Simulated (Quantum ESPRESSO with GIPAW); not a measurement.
# Working through the 17O shielding tensor of TeO2

A GIPAW calculation (PBEsol, plane-wave PAW, Quantum ESPRESSO with GIPAW in a patched development version; no macroscopic shape term) gives this shielding tensor, in ppm and Cartesian axes, for one O site of TeO2 (atom 5; bound to Te2; site symmetry 1):

```
     25.52        4.15       25.95
     -1.79       22.94       15.75
     35.82       21.64      -11.77
```

The cell is the P4_32_12 form of a database entry, atoms relaxed, static and at 0 K, with no spin-orbit coupling beside its heavy atoms.

**Task.** Find the isotropic shielding, the principal values, span and skew, and the reduced anisotropy and asymmetry.

1. The isotropic value is a third of the trace: (25.52 + 22.94 − 11.77) / 3 = 12.2 ppm.

2. Line positions depend to first order on the symmetric part alone, (σ + σᵀ)/2. The antisymmetric part, at most 4.9 ppm here, drops out. Less the isotropic value, the symmetric part is

```
     13.29        1.18       30.88
      1.18       10.71       18.70
     30.88       18.70      -24.00
```

3. For this traceless matrix D, let p = tr(D²)/6 = 579.5 and q = det(D)/2 = -8440. With φ = arccos(q / p^(3/2)) / 3 = 42.41°, the eigenvalues are 2√p cos(φ + 120°·m): 35.5, 10.3 and -45.9. So σ11 = -33.7, σ22 = 22.6 and σ33 = 47.8 ppm.

4. Span Ω = σ33 − σ11 = 81.4 ppm. Skew κ = 3(σ_iso − σ22)/Ω = -0.38.

5. In the Haeberlen order, zz is the value farthest from σ_iso (-33.7), yy the nearest (22.6). The reduced anisotropy is σ_zz − σ_iso = -45.9 ppm and η = (σ_yy − σ_xx)/(σ_zz − σ_iso) = 0.55.

6. From the shielding alone, a static powder pattern of a rigid site is 81.4 ppm wide, with its peak 25.2 ppm from the most shielded edge; the quadrupolar coupling of this nucleus reshapes it and can swamp it.

Measured cost of this study's runs, whether or not they are used above (PBEsol, TeO2, 12 atoms, k-mesh 6×6×4, cutoff 55 Ry), all on 8 MPI ranks of Arm Neoverse N1, shared host:

| program | run | wall time |
| --- | --- | --- |
| Quantum ESPRESSO's pw.x | SCF | 11 min |
| Quantum ESPRESSO's gipaw.x | NMR shieldings | 36 min |

Each time is that of one step. Some steps read the files of earlier runs, which need not all be listed here.

[Banner, clock, file and message-heading lines were taken out of the pw.x and gipaw.x logs.]

[Logs are printed without paths, hosts, clocks, repeated set-up lines and the standing remarks that a program may print on its own settings, such as how far it seeks lower states.]

[Hosts, paths, dates, database ids (printed as entryN), source tags and the programs' standing remarks are cut or masked in the printed files.]

[This study's Quantum ESPRESSO runs used a patched development version (8.0dev).]
